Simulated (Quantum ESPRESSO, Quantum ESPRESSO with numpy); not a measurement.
## InP: gap against V/V0, fitted and tested on a withheld row

The database entry behind the starting cell differs from later determinations by our own check (0.1 to 0.3 % short, probably kX units), so it need not match the best structure at ambient conditions.

System: InP, 1 In and 1 P in the cell, space group F-43m. Cell as run: a = 4.214, b = 4.214, c = 4.214 Å, angles 60.0, 60.0, 60.0°, 2 atoms. From the study “InP: band edges against volume”.

Method: DFT PBE, scalar-relativistic, plane waves, PseudoDojo norm-conserving pseudopotentials, table sr-pbe-0.4.1-standard (Quantum ESPRESSO 7.5). Settings shared by all rows: cutoff 70 Ry, 6×6×6 k-mesh. A parabola through the 5 volumes nearest rest with the conduction minimum at Γ gives dE_g/dlnV = -5.49 eV at V/V0 = 1, and the pressures give a bulk modulus of 60 GPa there, so the gap moves by 92 meV/GPa. Semilocal functionals usually give gaps that are too small, and light masses that are too light along with them. Spin–orbit coupling is left out, which can shift and split bands of the heavier elements.

Symmetry fixes shape and sites; hole masses are thermal values and scatter by a few per cent.

Results; the value marked ? is withheld:

```tsv
V/V0	gap (eV)
0.88	1.133
0.91	0.951
0.94	0.774
0.96	0.658
0.98	0.545
1	0.434
1.02	?
1.04	0.219
1.06	0.115
```

Q: What gap should the row at V/V0 = 1.02 hold? Fit a suitable law to the other rows.

**Law.** While the same band edges bound the gap, it moves smoothly with the deformation; a parabola in u = ln(V/0.98) holds the slope and its change. In symbols, E_g = c0 + c1 u + c2 u², with gap in eV.

**Fit.** Least squares on 8 rows gives c0 = 0.54523, c1 = -5.47851 and c2 = -0.12398.

```tsv
V/V0	u	computed	fit	computed − fit
0.88	-0.10763	1.133	1.1334	-0.0004
0.91	-0.074108	0.951	0.9506	0.0004
0.94	-0.041673	0.774	0.7733	0.0007
0.96	-0.020619	0.658	0.6581	-0.0001
0.98	0	0.545	0.5452	-0.0002
1	0.020203	0.434	0.4345	-0.0005
1.04	0.059423	0.219	0.2192	-0.0002
1.06	0.078472	0.115	0.1146	0.0004
```

The slope at u = 0 is -5.48 eV per unit of ln V, the volume deformation potential of the gap.

**Prediction.** At V/V0 = 1.02, u = 0.040005, so the law predicts 0.3259 eV. The computed value is 0.325 eV, 0.0009 below the prediction (0.3 % of it). The row lies between fitted rows, so this is an interpolation. The miss is 2 times the rms residual of the fit, 0.0004.

Measured cost of this study's runs, whether or not they are used above (Quantum ESPRESSO's pw.x, PBE, InP, 2 atoms, cutoff 70 Ry), all on 4 MPI ranks of Arm Neoverse V2, shared host:

| run | k-mesh | dense mesh | runs | wall time |
| --- | --- | --- | --- | --- |
| SCF | 6×6×6 | – | 11 | 3.6 to 4.8 s each |
| cell relaxation | 6×6×6 | – | 1 | 21 s |
| states at fixed density | 14×14×14 | 14×14×14 | 9 | 20 to 21 s each |
| bands at fixed density | – | – | 18 | 9.9 to 37 s each |

Each time is that of one step. Some steps read the files of earlier runs, which need not all be listed here.

[Launcher and loader lines and one remark on files are left out of these logs.]

[Logs are printed without paths, hosts, clocks, repeated set-up lines and the standing remarks that a program may print on its own settings, such as how far it seeks lower states.]

[Hosts, paths, dates, database ids (printed as entryN), source tags and the programs' standing remarks are cut or masked in the printed files.]
